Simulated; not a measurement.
## Second-order optical response of Rb2H2SO (model structure)

How strongly does Rb2H2SO (model structure) double the frequency of light? The structure is a model built here, which may or may not match a known phase. It was built so: 1 of the 2 S atoms of the cell replaced by O in the P2_1/m structure of RbHS.

Program: an electronic-structure code. Level of theory: DFT, PBE, plane-wave PAW, default files, scalar-relativistic, independent-particle optical response without local fields. Results are calculated unless marked as measured.

**1. The structure**

It takes space group Pm (No. 6, monoclinic). Conventional cell: a = 4.359 Å, b = 4.892 Å, c = 6.560 Å, α = 90.00°, β = 101.59°, γ = 90.00°. Nearest to Rb lie 3 H at 2.94 Å and 2 O at 3.24 to 3.32 Å and 4 S at 3.25 to 3.31 Å. Rb has 3 H at 2.94 Å and 2 S at 3.24 to 3.32 Å and 4 O at 3.25 to 3.31 Å nearest. Nearest to S lie 3 H at 1.28 to 3.34 Å and 6 Rb at 3.24 to 3.32 Å. Nearest to O lie 3 H at 1.28 to 3.34 Å and 6 Rb at 3.24 to 3.32 Å. H has 1 O at 1.28 Å and 2 H at 2.83 Å and 3 Rb at 2.94 Å nearest. Nearest to H lie 1 S at 1.28 Å and 2 H at 2.83 Å and 3 Rb at 2.94 Å. 1 of the 2 S atoms of the cell replaced by O in the P2_1/m structure of RbHS. Farther neighbours and most contacts between anions are not listed.

**2. Relaxation**

The structure was built or cut out here, so it is relaxed before any spectrum is computed.

This step: DFT, PBE, plane-wave PAW, default files, scalar-relativistic, relaxation.

Input file input.yaml:

```yaml
crystal:
  lattice:
    - [4.35860149, 0.0, 0.0]
    - [0.0, 4.89158131, 0.0]
    - [-1.31776073, 0.0, 6.42598498]
  atoms:
    - { symbol: Rb, position: [0.76906979, 0.75, 0.23841733] }
    - { symbol: Rb, position: [0.23093021, 0.25, 0.76158267] }
    - { symbol: S, position: [0.26510864, 0.25, 0.25988824] }
    - { symbol: O, position: [0.73489136, 0.75, 0.74011176] }
    - { symbol: H, position: [0.47894254, 0.75, 0.605535] }
    - { symbol: H, position: [0.52105746, 0.25, 0.394465] }
kpoints:
  mp_grid: { grid: [5, 5, 4] }
scf:
  occupations: { method: fermi_dirac, width: 0.05 }
hamiltonian:
  xc: pbe
  pseudopotentials: { kind: paw }
output:
  forces: true
  stress: true
relax:
  f_tol: 0.02
  max_steps: 50
  cell: {}
```

The run is started by

```console
$ dft run input.yaml --threads 2 --pin off --max-ram 5120MiB --backend cpu --events-out ev --progress --plain --runs-dir out
```

Numbers of over 12 decimals in the logs are rounded to 6 here.

Output:

```text
Engine: dft, x86_64-unknown-linux-gnu
Pseudopotentials: kind: paw
Pseudopotential: Rb, paw, valence charge 9, recommended cutoff 420 eV (normal), Rb.paw
Pseudopotential: S, paw, valence charge 6, recommended cutoff 420 eV (normal), S.paw
Pseudopotential: O, paw, valence charge 6, recommended cutoff 420 eV (normal), O.paw
[...]
cell:  # Å, volume = 144.2216 Å³
    - [4.375840, 0, 0.054250]
    - [0, 4.659048, 0]
    - [-1.242991, 0, 7.058697]
  atoms:
    - { symbol: Rb, position: [0.740534, 0.750000, 0.150105] }
    - { symbol: Rb, position: [0.150317, 0.250000, 0.752411] }
    - { symbol: S, position: [0.264756, 0.250000, 0.282568] }
    - { symbol: O, position: [0.692422, 0.750000, 0.777411] }
    - { symbol: H, position: [0.606234, 0.750000, 0.643784] }
    - { symbol: H, position: [0.545736, 0.250000, 0.393721] }
[key lines of the parts left out:]
SCF converged after 6 iterations
Free energy (F): -8039.510025 eV
Fermi energy:    3.327495 eV
P = ⅓ Tr σ = 0.0044 GPa (0.044 kbar)
```

The job ended after 84 s (2 threads of Intel Xeon Platinum 8488C (Sapphire Rapids), shared host; peak memory 0.46 GiB; 2.7 min of CPU time).

Step by step (22 of 29):

| step | energy less that of the first step (eV) | largest force component (eV/Å) | pressure (GPa) | volume (Å³) |
| --- | --- | --- | --- | --- |
| 1 | 0.0000 | 3.9713 | -0.98 | 137.00 |
| 2 | -1.1056 | 2.3232 | -0.74 | 139.21 |
| 4 | -1.2690 | 1.5633 | -0.45 | 138.11 |
| 5 | -1.3561 | 0.5588 | 0.27 | 137.70 |
| 6 | -1.4003 | 0.3921 | 0.18 | 139.35 |
| 8 | -1.4226 | 0.5047 | 0.34 | 140.72 |
| 9 | -1.4314 | 0.2708 | 0.05 | 143.18 |
| 10 | -1.4356 | 0.0638 | 0.03 | 143.43 |
| 12 | -1.4344 | 0.2069 | -0.14 | 144.31 |
| 13 | -1.4359 | 0.0220 | 0.02 | 143.54 |
| 14 | -1.4361 | 0.0614 | 0.03 | 143.44 |
| 16 | -1.4364 | 0.0082 | -0.02 | 143.41 |
| 17 | -1.4367 | 0.0967 | -0.03 | 143.05 |
| 18 | -1.4368 | 0.0366 | -0.02 | 143.04 |
| 20 | -1.4370 | 0.0305 | -0.01 | 142.85 |
| 21 | -1.4370 | 0.0039 | 0.00 | 142.87 |
| 22* | -1.4471 | 0.0114 | 0.10 | 142.87 |
| 24 | -1.4483 | 0.0628 | -0.03 | 143.96 |
| 25 | -1.4491 | 0.0030 | 0.01 | 143.94 |
| 26 | -1.4491 | 0.0494 | 0.00 | 144.13 |
| 28 | -1.4491 | 0.0063 | 0.00 | 144.22 |
| 29* | -1.4504 | 0.0047 | 0.00 | 144.22 |

Relaxation steps marked * repeat the geometry before them on a plane-wave basis chosen anew for their cell, so energy and pressure can jump there. Other such steps can lie between the rows shown. Relaxation steps 3, 7, 12, 15 were tried and not accepted.

Forces are held to the 2 operations that the run works with; a distortion that breaks them can't arise in this run.

| cell as run | before | after | change |
| --- | --- | --- | --- |
| a (Å) | 4.359 | 4.376 | +0.4 % |
| b (Å) | 4.892 | 4.659 | -4.8 % |
| c (Å) | 6.560 | 7.167 | +9.3 % |
| β (°) | 101.59 | 99.28 | -2.3 % |
| volume (Å³/atom) | 22.83 | 24.04 | +5.3 % |

The atoms that moved most (Å, as changes of fractional coordinates times the final cell):

| atom | dx | dy | dz | length |
| --- | --- | --- | --- | --- |
| Rb1 | -0.015 | 0.000 | -0.625 | 0.625 |
| H5 | 0.509 | 0.000 | 0.277 | 0.580 |
| O4 | -0.232 | 0.000 | 0.261 | 0.349 |
| Rb2 | -0.341 | 0.000 | -0.069 | 0.348 |
| S3 | -0.030 | 0.000 | 0.160 | 0.163 |
| H6 | 0.109 | 0.000 | -0.004 | 0.109 |

The relaxed structure:

```cif
data_structure
_symmetry_space_group_name_H-M 'P 1'
_symmetry_Int_Tables_number 1
_cell_length_a 4.3762
_cell_length_b 4.6590
_cell_length_c 7.1673
_cell_angle_alpha 90.000
_cell_angle_beta 99.277
_cell_angle_gamma 90.000
_cell_volume 144.22
loop_
_atom_site_label
_atom_site_type_symbol
_atom_site_fract_x
_atom_site_fract_y
_atom_site_fract_z
_atom_site_occupancy
Rb1 Rb 0.74053 0.75000 0.15011 1
Rb2 Rb 0.15032 0.25000 0.75241 1
S3 S 0.26476 0.25000 0.28257 1
O4 O 0.69242 0.75000 0.77741 1
H5 H 0.60623 0.75000 0.64378 1
H6 H 0.54574 0.25000 0.39372 1
```

The relaxation ends with a largest force component of 0.0047 eV/Å and a pressure of 0.00 GPa.

**3. Ground state and bands**

First the ground state: is it a metal or has it a gap?

This step: DFT, PBE, plane-wave PAW, default files, scalar-relativistic, ground state.

Input file input.yaml:

```yaml
crystal:
  lattice:
    - [4.3758404219, 0.0, 0.0542500278]
    - [0.0, 4.6590477411, 0.0]
    - [-1.2429906284, 0.0, 7.0586970105]
  atoms:
    - { symbol: Rb, position: [0.7405335979, 0.75, 0.1501050709] }
    - { symbol: Rb, position: [0.1503171524, 0.25, 0.7524112427] }
    - { symbol: S, position: [0.2647563218, 0.25, 0.2825680424] }
    - { symbol: O, position: [0.6924222762, 0.75, 0.7774106126] }
    - { symbol: H, position: [0.6062341948, 0.75, 0.643783667] }
    - { symbol: H, position: [0.5457364568, 0.25, 0.3937213644] }
kpoints:
  mp_grid: { grid: [5, 5, 3] }
  band_path:
    path:
      - [[0.0, 0.0, 0.0], [0.0, 0.0, 0.5], [-0.46281359, 0.0, 0.62219126], [-0.5, 0.0, 0.5], [-0.5, 0.5, 0.5], [-0.53718641, 0.5, 0.37780874], [-0.5, 0.5, 0.0], [-0.5, 0.0, 0.0], [-0.53718641, 0.0, 0.37780874]]
      - [[-0.46281359, 0.5, 0.62219126], [0.0, 0.5, 0.5], [0.0, 0.5, 0.0]]
      - [[0.0, 0.0, 0.5], [0.0, 0.5, 0.5]]
    npoints: 6
scf:
  occupations: { method: fermi_dirac, width: 0.05 }
  n_extra_bands: 10
hamiltonian:
  xc: pbe
  pseudopotentials: { kind: paw }
output:
  forces: true
  stress: true
  populations: true
  write_bands: true
```

Output:

```text
[...]
Crystal: 6 atoms, lattice volume = 144.222 Å³
Basis set: ecut = 420 eV, 2819 PW (Γ), exchange–correlation on 60×64×96 points (8 copies of the dense FFT grid, shifted against one another)
Bands: 26, of which v1, the nominal top of the filled ones, is band 16 counted from 1 (15 counted from 0)
[...]
k-points: 24 of 75 (time reversal used)
[...]
SCF 1 converged in 7 iterations: F = -8039.509880 eV  dr2 = 1.10e-8
[...]
SCF converged after 7 iterations
Free energy (F): -8039.509880 eV
[...]
Fermi energy:    3.320302 eV
[...]
```

It took 6.6 s on 2 threads; peak memory 0.49 GiB; 13 s of CPU time.

Numbers from this step:

| Property | Result |
| --- | --- |
| free energy | -8039.5099 eV |
| Fermi energy | 3.320 eV |
| gap by band count | 2.908 eV |
| electrons | 32 |
| symmetry operations | 2 |
| pressure | 0.004606 GPa |
| gap on the k-mesh | 2.908 eV |
| volume | 144.2 Å³ |
| gap on the path | 2.908 eV |
| least direct gap on the path | 2.908 eV |

There is a gap, 2.91 eV on the path. The cell is left with a pressure of 0.0 GPa after its relaxation.

**4. Spectrum**

The spectrum is a sum over vertical transitions between filled and empty bands at the fixed density, so many empty bands are needed.

This step: DFT, PBE, plane-wave PAW, default files, scalar-relativistic, independent-particle optical response without local fields.

input.yaml, the sections that differ from step 3:

```yaml
kpoints:
  mp_grid: { grid: [5, 5, 3] }
scf:
  occupations: { method: fixed }
output:
  optics:
    e_range: [0, 20]
    de: 0.05
    sigma: 0.1
    nscf_kmesh: { grid: [6, 6, 4] }
    bands: auto
# crystal, hamiltonian: as in step 3
```

Output:

```text
[...]
Crystal: 6 atoms, lattice volume = 144.222 Å³
Basis set: ecut = 420 eV, 2819 PW (Γ)
Bands: 22, of which v1, the nominal top of the filled ones, is band 16 counted from 1 (15 counted from 0)
Symmetry: 2 space group operations
[...]
k-points: 24 of 75 (time reversal used)
[...]
SCF iter   1: F=—  HF=-8039.509546 eV  |F-HF|=—  |Δ(HF+E_count)|=         —  Δρ=1.13e-3  dr2=1.77e-3  ethr=1.77e-3  ⟨swp⟩=5.0  Hψ=2406  notcnv=0  defer=95
[...]
SCF iter  10: F=-8039.509973 eV  HF=-8039.509973 eV  |F-HF|=1.82e-12  |Δ(HF+E_count)|=  3.46e-11  Δρ=2.63e-8  dr2=1.68e-12  ethr=1.00e-12  ⟨swp⟩=11.1  Hψ=2925  notcnv=0
SCF 1 converged in 10 iterations: F = -8039.509973 eV  dr2 = 1.68e-12
[...]
NSCF: frozen V_eff on 56 k-points
[...]
output.optics: what the bands over the 81 summed would add to eps1, eps2 and the energy-loss function is held between a lower and an upper bound (8 Lanczos steps). eps1, eps2 and their loss function (loss_summed_bands) are given on every row as the summed bands alone make them. Along an axis, on a row where the two bounds hold the loss function to about 1 % of the greater of itself and 0.5 % of |1/eps|, its cell (loss_completed) is given, with the completed eps1 and eps2 that it is formed of (a cell that is left empty reads nan in the table and null in the record). The two bounds hold it so along every axis on all 401 rows up to 20.000 eV. [rest of the remark cut]
SCF converged after 10 iterations
Free energy (F): -8039.509973 eV
[...]
Internal energy: -8039.509973 eV  (E = F + TS)
E sigma→0 (E₀):  -8039.509973 eV
Fermi energy:    1.803806 eV
[...]
--- Band table (eV; the first three rows and the last of 24) ---
  k-point 0: bands = [... 12 lower, 1.4329, 1.6735, 1.7436, 1.8038, 4.7120, 6.2793, 7.8015, 8.3136, ... 2 higher]
  k-point 1: bands = [... 12 lower, 1.2842, 1.6171, 1.7923, 1.7939, 5.3352, 6.3196, 7.0132, 7.8660, ... 2 higher]
  k-point 2: bands = [... 12 lower, 1.3294, 1.4633, 1.5648, 1.7530, 5.2148, 6.6600, 7.5443, 7.8302, ... 2 higher]
  k-point 23: bands = [... 12 lower, 1.1400, 1.3220, 1.5721, 1.6489, 6.6966, 7.3272, 7.7894, 8.3085, ... 2 higher]
```

Wall time 1.8 min (2 threads); peak memory 1.6 GiB; 3.6 min of CPU time.

Reading the cycles: dr2 is the Hartree energy of the density residual (eV), the measure of convergence; HF is the Harris–Foulkes estimate of the energy, which meets the free energy F at convergence.

Numbers from this step:

* electronic dielectric constant ε∞, mean over x, y and z (by symmetry where fewer were run): 2.775
* absorption onset, first axis (α over 10⁴ cm⁻¹, or the direct gap if that lies higher): 3.069 eV
* main peak of Im epsilon, first axis: 8.537 eV
* photocurrent from vertical transitions in a film 500 nm thick on a perfect mirror (two passes), AM1.5G, no front reflection, all carriers collected: 1.945 mA/cm²
* least direct gap on the mesh: 2.908 eV
* bands summed: 81
* spectra valid up to: 30.20 eV
* program's estimate of the k-sum error in Im epsilon: 0.12 %
* electrons in the f-sum: 26.18

The Im ε has structure finer than the step of the table below, so its rows give means over 0.5 eV, whole bins alone (the curve runs from 0 to 20 eV). Peaks (eV: height): E ∥ x 5.15: 2.87, 8.55: 4.48, 15.40: 2.19, 18.10: 1.94; E ∥ y 5.40: 2.33, 6.30: 2.90, 9.65: 2.12, 15.45: 1.83, 18.80: 2.27, 19.75: 2.04; E ∥ z 6.35: 2.96, 8.50: 3.52, 15.35: 2.17, 16.70: 1.85, 17.85: 1.88.

The Im ε by photon energy; means over each step:

| photon energy (eV) | E ∥ x | E ∥ y | E ∥ z |
| --- | --- | --- | --- |
| 2.5 | 3.4e-5 | 6.9e-6 | 0 |
| 3.0 | 0.0849 | 0.205 | 0.0107 |
| 3.5 | 0.394 | 0.612 | 0.236 |
| 4.0 | 0.581 | 0.697 | 0.410 |
| 4.5 | 1.06 | 1.00 | 0.594 |
| 5.0 | 2.29 | 1.44 | 0.914 |
| 5.5 | 1.60 | 2.21 | 1.27 |
| 6.0 | 1.30 | 2.20 | 2.71 |
| 6.5 | 1.24 | 2.46 | 2.46 |
| 7.0 | 1.49 | 1.13 | 1.72 |
| 7.5 | 2.39 | 1.29 | 2.07 |
| 8.0 | 2.86 | 1.74 | 2.55 |
| 8.5 | 4.05 | 1.91 | 3.15 |
| 9.0 | 2.82 | 1.90 | 2.77 |
| 9.5 | 2.00 | 2.01 | 1.30 |
| 10.0 | 1.51 | 1.41 | 1.23 |
| 10.5 | 0.946 | 1.17 | 1.25 |
| 11.0 | 1.20 | 1.16 | 0.958 |
| 11.5 | 0.961 | 1.04 | 0.884 |
| 12.0 | 0.807 | 1.15 | 0.820 |
| 12.5 | 0.936 | 1.03 | 0.962 |
| 13.0 | 0.711 | 0.989 | 1.09 |
| 13.5 | 0.621 | 1.08 | 1.16 |
| 14.0 | 0.892 | 1.12 | 1.27 |
| 14.5 | 0.805 | 0.990 | 1.49 |
| 15.0 | 1.23 | 0.986 | 1.68 |
| 15.5 | 1.71 | 1.54 | 1.89 |
| 16.0 | 0.908 | 0.926 | 1.17 |
| 16.5 | 1.30 | 1.36 | 1.61 |
| 17.0 | 1.60 | 1.53 | 1.50 |
| 17.5 | 1.58 | 1.48 | 1.52 |
| 18.0 | 1.84 | 1.79 | 1.73 |
| 18.5 | 1.81 | 1.91 | 1.63 |
| 19.0 | 1.64 | 2.11 | 1.68 |
| 19.5 | 1.40 | 1.82 | 1.69 |

**5. Second-order susceptibility**

The static χ(2) follows from first-order wave functions by the 2n+1 theorem, local fields included.

This step: DFT, PBE, plane-wave PAW, default files, scalar-relativistic, static second-order response by perturbation theory.

input.yaml, as its differences from that of step 4:

```diff
@@ -19,8 +19,3 @@
   pseudopotentials: { kind: paw }
-output:
-  optics:
-    e_range: [0, 20]
-    de: 0.05
-    sigma: 0.1
-    nscf_kmesh: { grid: [6, 6, 4] }
-    bands: auto
+dielectric:
+  raman: true
```

Output:

```text
[...]
Crystal: 6 atoms, lattice volume = 144.222 Å³
Basis set: ecut = 420 eV, 2819 PW (Γ), exchange–correlation on 60×64×96 points (8 copies of the dense FFT grid, shifted against one another)
Bands: 22, of which v1, the nominal top of the filled ones, is band 16 counted from 1 (15 counted from 0)
[...]
k-points: 38 of 75 (irreducible under 1 space group operation, time reversal used)
[...]
SCF 1 converged in 9 iterations: F = -8039.509880 eV  dr2 = 3.10e-11
[...]
DFPT response loops at Γ: preconditioner auto → Resta (q_TF=auto, 2.123 Å⁻¹)  ε∞=4.5 (no band partly filled); β = 1.00, the filter's whole step (`scf.mixing.beta` (0.50) is not read by the response loops at its default; to damp them type it under 1.00, their step now; it binds the ground state too); Broyden in place of MSR1
[...]
Bands: 17, of which v1, the nominal top of the filled ones, is band 16 counted from 1 (15 counted from 0)
k-points: 36 of 144 (time reversal used)
[...]
SCF 1 converged in 6 iterations: F = -8039.506439 eV  dr2 = 2.91e-11
[...]
SCF converged after 9 iterations
Free energy (F): -8039.509880 eV
[...]
Fermi energy:    1.803903 eV
[...]
ε∞ (high-frequency dielectric tensor):
[...]
solved inside a basis spanned on kpoints, on 6×6×4 k-points: ε∞ is read to err by 7.3e-3, Z* by 1.1e-2 e (field_mesh: kpoints solves on kpoints); Z* is corrected for what the basis lacks
[...]
```

Wall time 2.4 min (2 threads); peak memory 1.1 GiB; 4.8 min of CPU time.

This step gave:

```
largest chi(2) component at low energy : 3.934 pm/V
```

Static second-order susceptibility. Chi2, by row:

| component | χ(2) (pm/V) | d (pm/V) |
| --- | --- | --- |
| xxx | 3.93 | 1.97 |
| xxz | 0.84 | 0.42 |
| xyy | -2.36 | -1.18 |
| xzz | 0.56 | 0.28 |
| yyz | 1.21 | 0.6 |
| zzz | -2.84 | -1.42 |

**6. Outcome**

| Property | Result |
| --- | --- |
| gap on the path | 2.91 eV |
| least direct gap on the path | 2.91 eV |
| electronic dielectric constant ε∞, mean over x, y and z (by symmetry where fewer were run) (independent particles) | 2.77 |
| absorption onset, first axis (α over 10⁴ cm⁻¹, or the direct gap if that lies higher) | 3.07 eV |
| main peak of Im epsilon, first axis | 8.54 eV |
| photocurrent from vertical transitions in a film 500 nm thick on a perfect mirror (two passes), AM1.5G, no front reflection, all carriers collected | 1.94 mA/cm² |
| largest chi(2) component at low energy (second-order susceptibility) | 3.93 pm/V |

In words: The largest component at low energy is 3.93 pm/V. In the base spectrum excitons and phonon-assisted transitions are missing, and so are local fields; PBE gaps are as a rule too small, which pulls the onset down and ε∞ up. In the base run ε includes the program's bounded estimate of what the bands above those summed add.

[Logs are printed without paths, hosts, clocks, repeated set-up lines and the standing remarks that a program may print on its own settings, such as how far it seeks lower states.]

[Hosts, paths, dates, database ids (printed as entryN), source tags and the programs' standing remarks are cut or masked in the printed files.]
